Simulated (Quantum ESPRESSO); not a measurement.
# Ti K-edge XANES of TiS2 (P-3m1), part 3 of 4

What does one-electron theory with a core hole give for the Ti K edge of TiS2 (P-3m1)?

Quantum ESPRESSO 7.5; X-ray absorption near-edge structure, plane-wave PAW LDA, one-electron final states by a Lanczos continued fraction.

So far. Step 2 (Ground state of the crystal): The mesh shows no gap, so the system is treated as a metal and the core electron is put at the Fermi level (neutral cell). Step 3 (Spectrum without a core hole, Ti atom 1): Main maxima below 30 eV (height): 1.5 eV (0.22), 10.4 eV (2.40), 20.7 eV (1.86), 21.8 eV (2.10), 23.4 eV (2.00), 26.2 eV (1.63) and 28.3 eV (1.70). A K edge sees empty p states.

The database entry behind the starting cell is an old determination (1949), so it need not match the best structure at ambient conditions.

## (8) Spectrum with XCH, Ti atom 1

The Lanczos recursion gives the spectrum without computing empty bands; each polarisation needs a run of its own on the full k mesh. xe0 is set between filled and empty states, and states below it are cut, here at the Fermi level, which holds the excited electron. The file of filecore holds the core orbital, taken from the hole-free data set.

xspectra.in

```
&input_xspectra
   calculation='xanes_dipole', edge='K'
   prefix='x', outdir='tmp', xiabs=1, xe0=5.9707
   xonly_plot=.false., x_save_file='xanes.sav'
   xniter=3000, xcheck_conv=20, xerror=0.005
   xcoordcrys=.false., xepsilon(1)=1, xepsilon(2)=0, xepsilon(3)=0
/
&plot
   xnepoint=413, xemin=-10, xemax=45, terminator=.true., cut_occ_states=.true.
   xgamma=0.4
/
&pseudos
   filecore='../Ti.wfc'
/
&cut_occ
   cut_desmooth=0.1, cut_stepl=0.05, cut_stepu=0.05, cut_ierror=1e-5
/
5 5 5 0 0 0
```

xspectra_1.in, as its differences from xspectra.in of step 8:

```diff
@@ -5,3 +5,3 @@
    xniter=3000, xcheck_conv=20, xerror=0.005
-   xcoordcrys=.false., xepsilon(1)=1, xepsilon(2)=0, xepsilon(3)=0
+   xcoordcrys=.false., xepsilon(1)=0, xepsilon(2)=0, xepsilon(3)=1
 /
```

Launch:

```sh
OMP_NUM_THREADS=1 mpirun --oversubscribe --bind-to none -np 4 xspectra.x -nk 4 -in xspectra.in > xspectra.out
```

Log:

```text
     [... banner and references ...]
Reading input_file

     calculation: xanes_dipole

     xepsilon  [cartesian coordinates]:   1.000000   0.000000   0.000000

     xonly_plot: FALSE
        => complete calculation: Lanczos + spectrum plot

     filecore (core-wavefunction file): ../Ti.wfc

     main plot parameters:
        cut_occ_states: TRUE
        gamma_mode:  constant
        -> using xgamma [eV]:  0.40
        xemin [eV]: -10.00
        xemax [eV]:  45.00
        xnepoint:  413
        xe0 [eV]:   5.970700 (energy zero read in input file)

     WARNING: variable ef_r is obsolete

                      Reading SCF save directory: x.save

     tmp/x.save/

     Exchange-correlation= PZ
                           (   1   1   0   0   0   0   0)

     G-vector sticks info

                           Getting the Fermi energy

     From SCF save directory:
        ehomo [eV]:    6.3150 (highest occupied level)
        elumo [eV]:    6.3633 (lowest occupied level)
        ef    [eV]:    6.3150

     -> ef (in eV) will be written in x_save_file

                           Energy zero of the spectrum

     -> ef will NOT be used as energy zero of the spectrum
       (because xe0 read in input file)

     G-vector sticks info

     bravais-lattice index     =            0
     lattice parameter (alat)  =      11.1678  a.u.
     unit-cell volume          =    1162.4125 (a.u.)^3
     number of atoms/cell      =            9
     number of atomic types    =            3
     number of electrons       =        49.00
     number of Kohn-Sham states=           30
     kinetic-energy cutoff     =      40.0000  Ry
     charge density cutoff     =     310.0000  Ry
     Exchange-correlation= PZ
                           (   1   1   0   0   0   0   0)

     celldm(1)=  11.167823  celldm(2)=   0.000000  celldm(3)=   0.000000
     celldm(4)=   0.000000  celldm(5)=   0.000000  celldm(6)=   0.000000

     crystal axes: (cart. coord. in units of alat)
               a(1) = (   0.000000  -1.000000   0.000000 )
               a(2) = (   0.866025  -0.500000   0.000000 )
               a(3) = (  -0.288675   0.500000   0.963661 )

     reciprocal axes: (cart. coord. in units 2 pi/alat)
               b(1) = ( -0.577350 -1.000000  0.345903 )
               b(2) = (  1.154701  0.000000  0.345903 )
               b(3) = (  0.000000  0.000000  1.037710 )

     PseudoPot. #1 for Ti:     Pseudo is Projector augmented-wave + core cor, Zval =  5.0

     PseudoPot. #2 for Ti:     Pseudo is Projector augmented-wave + core cor, Zval =  4.0

     ../pp/S.lda-nl-kjpaw.UPF
     Pseudo is Projector augmented-wave + core cor, Zval =  6.0
     Shape of augmentation charge: PSQ
     Using radial grid of 1151 points,  4 beta functions with:
                l(1) =   0
                l(2) =   0
                l(3) =   1
                l(4) =   1
     Q(r) pseudized with 0 coefficients

     atomic species   valence    mass     pseudopotential
     Ti0               5.00     1.00000     Ti( 1.00)
     Ti                4.00     1.00000     Ti( 1.00)
     S                 6.00     1.00000     S ( 1.00)

      6 Sym. Ops., with inversion, found

   Cartesian axes

     site n.     atom                  positions (alat units)
         1        Ti0    tau(   1) = (   0.0000000   0.0000000   0.0000000  )
         2        Ti     tau(   2) = (   0.2886751  -0.5000000   0.0000000  )
         3        Ti     tau(   3) = (   0.5773503  -1.0000000   0.0000000  )
         4        S      tau(   4) = (   0.2886751  -0.8333333   0.7227454  )
         5        S      tau(   5) = (   0.5773503  -0.3333333   0.7227454  )
         6        S      tau(   6) = (   0.0000000  -0.3333333   0.7227454  )
         7        S      tau(   7) = (  -0.0000000  -0.6666667   0.2409151  )
         8        S      tau(   8) = (   0.2886751  -0.1666667   0.2409151  )
         9        S      tau(   9) = (   0.5773503  -0.6666667   0.2409151  )

     number of k points=   125  Marzari-Vanderbilt smearing, width (Ry)=  0.0150

     Number of k-points >= 100: set verbosity='high' to print them.

     Dense  grid:   107053 G-vectors     FFT dimensions: (  64,  64,  72)

     Smooth grid:    39775 G-vectors     FFT dimensions: (  45,  45,  54)

     The potential is recalculated from file :
     tmp/x.save/charge-density

     Starting wfcs are   51 atomic wfcs
     Checking if some PAW data can be deallocated...

               Reading core wavefunction file for the absorbing atom

     ../Ti.wfc successfully read

                              Attributing the PAW radii
                     for the absorbing atom [units: Bohr radius]

        PAW proj 1: r_paw(l= 0)= 4.12  (1.5*r_cut)
        PAW proj 2: r_paw(l= 0)= 4.12  (1.5*r_cut)
        PAW proj 3: r_paw(l= 1)= 4.12  (1.5*r_cut)
        PAW proj 4: r_paw(l= 1)= 4.12  (1.5*r_cut)
        PAW proj 5: r_paw(l= 2)= 3.45  (1.5*r_cut)
        PAW proj 6: r_paw(l= 2)= 3.45  (1.5*r_cut)

        NB: The calculation will not necessary use all these r_paw values.
            - For a edge in the electric-dipole approximation,
              only the r_paw(l=1) values are used.
            - For a K edge in the electric-quadrupole approximation,
              only the r_paw(l=2) values are used.

            - For a L2 or L3 edge in the electric-quadrupole approximation,

              all projectors (s, p and d) are used.

                          Starting XANES calculation
                     in the electric dipole approximation

     Method of calculation based on the Lanczos recursion algorithm
        - STEP 1: Construction of a kpoint-dependent Lanczos basis,
          in which the Hamiltonian is tridiagonal (each 'iter'
          corresponds to the calculation of one more Lanczos vector)
        - STEP 2: Calculation of the cross-section as a continued fraction
          averaged over the k-points.

     ... Begin STEP 1 ...

        Radial transition matrix element(s) used in the calculation of the
        initial vector of the Lanczos basis (|tilde{phi}_abs> normalized)
        | For PAW proj. (l=1) #1: radial matrix element =   0.005710984
        | For PAW proj. (l=1) #2: radial matrix element =   0.009600194

NB: the    32 k-point are not all listed below because npool=  4
        |-------------------------------------------------------------
        ! k-point #     1:  ( 0.0000,  0.0000,  0.0000),  0.0160,   1
        |-------------------------------------------------------------
 okvan= T
        |   Norm of the initial Lanczos vector: 0.69698976E-02
        |   Estimated error at iter     20:   1.00557405
        |   Estimated error at iter     40:   0.39271360
        |   Estimated error at iter     60:   0.22264487
        |   Estimated error at iter     80:   0.42477924
        |   Estimated error at iter    100:   0.19724238
[...]
!   => CONVERGED at iter    220 with error=  0.00489280
        |-------------------------------------------------------------
        ! k-point #     2:  ( 0.0000,  0.0000,  0.2075),  0.0160,   1
        |-------------------------------------------------------------
 okvan= T
        |   Norm of the initial Lanczos vector: 0.69698974E-02
[...]
!   => CONVERGED at iter    340 with error=  0.00140723
        |-------------------------------------------------------------
     [... 29 further k-points ...]
        ! k-point #    32:  ( 0.1155, -0.2000,  0.3459),  0.0160,   1
        |-------------------------------------------------------------
 okvan= T
        |   Norm of the initial Lanczos vector: 0.69698980E-02
[...]
|   Estimated error at iter    380:   0.01075137
        |   Estimated error at iter    400:   0.00663194
        |   Estimated error at iter    420:   0.00817081
        !   => CONVERGED at iter    440 with error=  0.00429232

     Results of STEP 1 successfully written in x_save_file
     x_save_file name:
     ->  xanes.sav
     x_save_file version:  2

     ... End STEP 1 ...

     ... Begin STEP 2 ...

     The spectrum is calculated using the following parameters:
        xe0 [eV]:    5.9707
        the occupied states are elimintate from the spectrum
        xemin [eV]: -10.00
        xemax [eV]:  45.00
        xnepoint:  413
        constant broadening parameter [eV]:    0.400
        Core level energy [eV]:  -4966.
         (from electron binding energy of neutral atoms in X-ray data booklet)

     Cross-section successfully written in xanes.dat

     ... End STEP 2 ...

                                END JOB XSpectra
```

The job ended after 99 s (4 MPI ranks of Intel Xeon Platinum 8488C (Sapphire Rapids), shared host; peak memory 0.17 GiB; 6.6 min of CPU time).

The Ti K spectrum, Ti atom 1, excited-electron core hole (neutral cell) (energy from the energy zero of the input (xe0, at the border of filled and empty states); intensity scaled to a mean of 1 over the first 20 eV; the points at xe0, where the cut of filled states can leave a spike, are interpolated; polarised curves are means over the symmetry-equivalent atoms):

```
E (eV)  isotropic  ε ⊥ c  ε ∥ c
  -2.0       0.03   0.03   0.02
  -1.4       0.03   0.03   0.02
  -0.8       0.04   0.05   0.03
  -0.2       0.07   0.09   0.04
   0.4       0.12   0.15   0.06
   1.0       0.15   0.21   0.05
   1.6       0.20   0.27   0.05
   2.2       0.13   0.16   0.06
   2.8       0.12   0.13   0.09
   3.4       0.15   0.16   0.12
   4.0       0.13   0.14   0.11
   4.6       0.12   0.13   0.11
   5.2       0.18   0.19   0.15
   5.8       0.34   0.38   0.28
   6.4       0.62   0.65   0.57
   7.0       1.08   1.05   1.12
   7.6       1.36   1.36   1.38
   8.2       1.60   1.51   1.78
   8.8       1.89   1.96   1.76
   9.4       2.12   2.39   1.57
  10.0       2.27   2.38   2.05
  10.6       2.04   2.20   1.73
  11.2       1.48   1.49   1.46
  11.8       1.10   1.09   1.13
  12.4       0.92   0.83   1.09
  13.0       0.89   0.75   1.17
  13.6       1.05   0.88   1.39
  14.2       1.17   1.03   1.44
  14.8       1.40   1.34   1.54
  15.4       1.26   1.16   1.46
  16.0       1.14   1.09   1.24
  16.6       1.21   1.23   1.18
  17.2       1.29   1.33   1.22
  17.8       1.43   1.43   1.45
  18.4       1.42   1.32   1.63
  19.0       1.31   1.22   1.50
  19.6       1.50   1.46   1.58
  20.2       1.79   1.83   1.69
  20.8       1.99   2.22   1.53
  21.4       2.08   2.31   1.61
  22.0       1.97   2.13   1.65
  22.6       1.77   1.88   1.53
  23.2       1.70   1.82   1.46
  23.8       1.78   1.78   1.77
  24.4       1.48   1.24   1.98
  25.0       1.57   1.28   2.15
  25.6       1.46   1.35   1.69
  26.2       1.46   1.48   1.41
  26.8       1.62   1.67   1.53
  27.4       1.71   1.78   1.58
  28.0       1.61   1.61   1.63
  28.6       1.59   1.51   1.75
  29.2       1.47   1.47   1.47
  29.8       1.72   1.69   1.77
  30.4       1.78   1.89   1.56
  31.0       1.73   1.83   1.53
  31.6       1.77   1.82   1.66
```

Main maxima below 30 eV (height): 1.6 eV (0.20), 10.2 eV (2.28), 18.2 eV (1.47), 21.6 eV (2.12), 23.8 eV (1.79), 25.2 eV (1.58) and 27.4 eV (1.71). A K edge sees empty p states. The first eV above the zero hold little dipole weight, as the lowest empty bands are of d character; the main edge, of 4p character, rises through 0.6 near 6 eV above the zero.

The total-energy difference is 4971.82 eV. One term is added: -22.68 eV, since the hole is spin-paired here and a spin-polarised one costs that much less in the free atom (computed apart). The photon energy is then 4949.14 eV. The tabulated edge of the element is 4966 eV. The functional leaves an error in such absolute values: in the free atom LDA prices this hole 13.2 eV below PBE (computed apart), and PBE is itself good to a few eV.

## (9) Another broadening

The final state's lifetime shortens with energy, so measured features broaden above the edge; the saved Lanczos coefficients are redrawn with a width that grows.

xspectra_plot.in

```
&input_xspectra
   calculation='xanes_dipole', edge='K'
   prefix='x', outdir='tmp', xiabs=1, xe0=5.9707
   xonly_plot=.true., x_save_file='xanes.sav'
   xniter=3000, xcheck_conv=20, xerror=0.005
   xcoordcrys=.false., xepsilon(1)=1, xepsilon(2)=0, xepsilon(3)=0
/
&plot
   xnepoint=413, xemin=-10, xemax=45, terminator=.true., cut_occ_states=.true.
   gamma_mode='variable', gamma_energy(1)=4, gamma_energy(2)=25, gamma_value(1)=0.47, gamma_value(2)=4
/
&pseudos
   filecore='../Ti.wfc'
/
&cut_occ
   cut_desmooth=0.1, cut_stepl=0.05, cut_stepu=0.05, cut_ierror=1e-5
/
5 5 5 0 0 0
```

Launch:

```sh
OMP_NUM_THREADS=1 xspectra.x -in xspectra_plot.in > xspectra_plot.out
```

Log:

```text
     [... banner and references ...]
Reading input_file
     -------------------------------------------------------------------------

     calculation: xanes_dipole

     xonly_plot: TRUE
        => only the spectrum plot

     main plot parameters:
        cut_occ_states: TRUE
        gamma_mode:  variable
        -> first, constant up to point ( 4.00, 0.47) [eV]
        -> then, linear up to point (25.00, 4.00) [eV]
        -> finally, constant up to xemax
        xemin [eV]: -10.00
        xemax [eV]:  45.00
        xnepoint:  413
[...]
xemin [eV]: -10.00
        xemax [eV]:  45.00
        xnepoint:  413
        energy-dependent broadening parameter:
         -> first, constant up to point ( 4.00, 0.47) [eV]
         -> then, linear up to point (25.00, 4.00) [eV]
         -> finally, constant up to xemax
        Core level energy [eV]:  -4966.
         (from electron binding energy of neutral atoms in X-ray data booklet)

     Cross-section successfully written in xanes.dat

     -------------------------------------------------------------------------
                                END JOB XSpectra
     -------------------------------------------------------------------------
[key lines of the parts left out:]
Fermi level [eV]:   6.3150
```

The job ended after 4.1 s (1 MPI rank; peak memory 0.05 GiB).

With a Lorentzian half width 0.47 eV up to 4 eV, rising linearly to 4 eV at 25 eV, the maxima are 1.5 eV (0.21), 9.6 eV (1.71) and 21.8 eV (1.55).

## (10) Spectrum with XCH, other settings, Ti atom 1

This attempt departs from the first core-hole run: k mesh from sound to 1×1×1.

xspectra.in, as its differences from that of step 8:

```diff
@@ -17,2 +17,2 @@
 /
-5 5 5 0 0 0
+1 1 1 0 0 0
```

Launch:

```sh
OMP_NUM_THREADS=1 mpirun --oversubscribe --bind-to none -np 4 xspectra.x -in xspectra.in > xspectra.out
```

Log:

```text
     [... banner and references ...]
Reading input_file

     calculation: xanes_dipole

     xepsilon  [cartesian coordinates]:   1.000000   0.000000   0.000000

     xonly_plot: FALSE
        => complete calculation: Lanczos + spectrum plot

     filecore (core-wavefunction file): ../Ti.wfc

     main plot parameters:
        cut_occ_states: TRUE
        gamma_mode:  constant
        -> using xgamma [eV]:  0.40
        xemin [eV]: -10.00
        xemax [eV]:  45.00
        xnepoint:  413
        xe0 [eV]:   5.970700 (energy zero read in input file)

[...]
Results of STEP 1 successfully written in x_save_file
     x_save_file name:
     ->  xanes.sav
     x_save_file version:  2

     ... End STEP 1 ...

     ... Begin STEP 2 ...

     The spectrum is calculated using the following parameters:
        xe0 [eV]:    5.9707
        the occupied states are elimintate from the spectrum
        xemin [eV]: -10.00
        xemax [eV]:  45.00
        xnepoint:  413
        constant broadening parameter [eV]:    0.400
        Core level energy [eV]:  -4966.
         (from electron binding energy of neutral atoms in X-ray data booklet)

     Cross-section successfully written in xanes.dat

     ... End STEP 2 ...

                                END JOB XSpectra
```

The job ended after 5 s (4 MPI ranks; peak memory 0.14 GiB; 18 s of CPU time).

The run finished. A setting was moved off its sound value on purpose, so it serves as a test and not as the result.

The fault put into the input: the spectrum is summed over the zone centre alone.

The scaled spectrum changes by 52 % r.m.s. Another feature, at 17.5 eV (3.34), becomes the highest below 24 eV; the one at 10.2 eV (2.28) is now at 9.5 eV (1.90).

```csv
E (eV),first run,this run
-2.0,0.03,0.03
-0.5,0.05,0.12
1.0,0.15,0.13
2.5,0.11,0.10
4.0,0.13,0.18
5.5,0.24,0.36
7.0,1.08,0.61
8.5,1.72,1.33
10.0,2.27,0.95
11.5,1.27,2.63
13.0,0.89,0.63
14.5,1.25,2.59
16.0,1.14,0.90
17.5,1.37,3.34
19.0,1.31,0.41
20.5,1.96,0.60
22.0,1.97,2.14
23.5,1.75,1.30
25.0,1.57,0.65
26.5,1.58,2.83
28.0,1.61,1.17
29.5,1.54,1.41
31.0,1.73,1.12
```

## (11) Cell without a hole, the energy reference

The cell and mesh change for the next run, so it gets a reference energy of its own.

scf.in

```
&control
   calculation='scf', prefix='x', pseudo_dir='../pp', outdir='tmp', tprnfor=.true.
/
&system
   ibrav=0, nat=3, ntyp=2, nbnd=12
   ecutwfc=40, ecutrho=310
   occupations='smearing', smearing='mv', degauss=0.015
/
&electrons
   conv_thr=3.0e-08, electron_maxstep=120
   mixing_beta=0.5
/
ATOMIC_SPECIES
Ti 1.0 Ti.lda-nx-kjpaw.UPF
S 1.0 S.lda-nl-kjpaw.UPF
CELL_PARAMETERS angstrom
  1.70600000 -2.95487868 0.00000000
  -1.70600000 -2.95487868 0.00000000
  0.00000000 0.00000000 -5.69500000
ATOMIC_POSITIONS crystal
Ti   0.00000000 0.00000000 0.00000000
S    0.33333333 0.33333333 0.25000000
S    0.66666667 0.66666667 0.75000000
K_POINTS automatic
8 8 5 0 0 0
```

Launch:

```sh
OMP_NUM_THREADS=1 mpirun --oversubscribe --bind-to none -np 4 pw.x -nk 4 -in scf.in > scf.out
```

Log:

```text
     [... banner and references ...]
[banner, memory and clock lines left out]
using ibrav=0 with symmetry is DISCOURAGED, use correct ibrav instead

     G-vector sticks info

     bravais-lattice index     =            0
     lattice parameter (alat)  =       6.4477  a.u.
     unit-cell volume          =     387.4708 (a.u.)^3
     number of atoms/cell      =            3
     number of atomic types    =            2
[...]
one-center paw contrib.   =    -147.96527904 Ry

     convergence has been achieved in  10 iterations

     Forces acting on atoms (cartesian axes, Ry/au):

     atom    1 type  1   force =     0.00000000   -0.00000000    0.00000000
     atom    2 type  2   force =    -0.00000000   -0.00000000    0.01304744
     atom    3 type  2   force =    -0.00000000   -0.00000000   -0.01304744

     Total force =     0.018452     Total SCF correction =     0.000002

     XML data file, charge density, pseudopotentials, collected wavefunctions
[key lines of the parts left out:]
!    total energy              =    -211.79679823 Ry
the Fermi energy is     5.9742 ev
```

It took 4.6 s on 4 MPI ranks; peak memory 0.09 GiB; 17 s of CPU time.

## (12) Cell with XCH, Ti atom 1

A smaller cell brings the holes closer; here they are 3.4 Å apart.

Changed against the first core-hole run: supercell atoms from 9 to 3.

scf.in, as its differences from that of step 11:

```diff
@@ -4,3 +4,3 @@
 &system
-   ibrav=0, nat=3, ntyp=2, nbnd=12
+   ibrav=0, nat=3, ntyp=2, nbnd=13
    ecutwfc=40, ecutrho=310
@@ -13,3 +13,3 @@
 ATOMIC_SPECIES
-Ti 1.0 Ti.lda-nx-kjpaw.UPF
+Ti0 1.0 Ti.lda-nx-kjpaw-1sch.UPF
 S 1.0 S.lda-nl-kjpaw.UPF
@@ -20,3 +20,3 @@
 ATOMIC_POSITIONS crystal
-Ti   0.00000000 0.00000000 0.00000000
+Ti0  0.00000000 0.00000000 0.00000000
 S    0.33333333 0.33333333 0.25000000
```

Log:

```text
     [... banner and references ...]
[banner, memory and clock lines left out]
using ibrav=0 with symmetry is DISCOURAGED, use correct ibrav instead

     G-vector sticks info

     bravais-lattice index     =            0
     lattice parameter (alat)  =       6.4477  a.u.
     unit-cell volume          =     387.4708 (a.u.)^3
     number of atoms/cell      =            3
     number of atomic types    =            2
[...]
one-center paw contrib.   =    -134.55005472 Ry

     convergence has been achieved in  10 iterations

     Forces acting on atoms (cartesian axes, Ry/au):

     atom    1 type  1   force =     0.00000000   -0.00000000    0.00000000
     atom    2 type  2   force =     0.00000000    0.00000000    0.02912001
     atom    3 type  2   force =     0.00000000   -0.00000000   -0.02912001

     Total force =     0.041182     Total SCF correction =     0.000235

     XML data file, charge density, pseudopotentials, collected wavefunctions
[key lines of the parts left out:]
!    total energy              =    -204.25101287 Ry
the Fermi energy is     5.9572 ev
```

Run time: 4.9 s. Hardware: 4 MPI ranks; peak memory 0.09 GiB.

(Continued in part 4 of 4.)

[Banner, clock and machine lines of the logs are left out without a mark of their own.]

[Logs are printed without paths, hosts, clocks, repeated set-up lines and the standing remarks that a program may print on its own settings, such as how far it seeks lower states.]

[Hosts, paths, dates, database ids (printed as entryN), source tags and the programs' standing remarks are cut or masked in the printed files.]

[Lists of maxima count a maximum above −3 eV only where it reaches 4 % of the highest in the window and stands out from its surroundings by 2 % of it (1.5 % where it reaches 55 %); shoulders and weaker maxima are passed over, and of the rest the first, up to two pre-edge ones and the few strongest are named.]
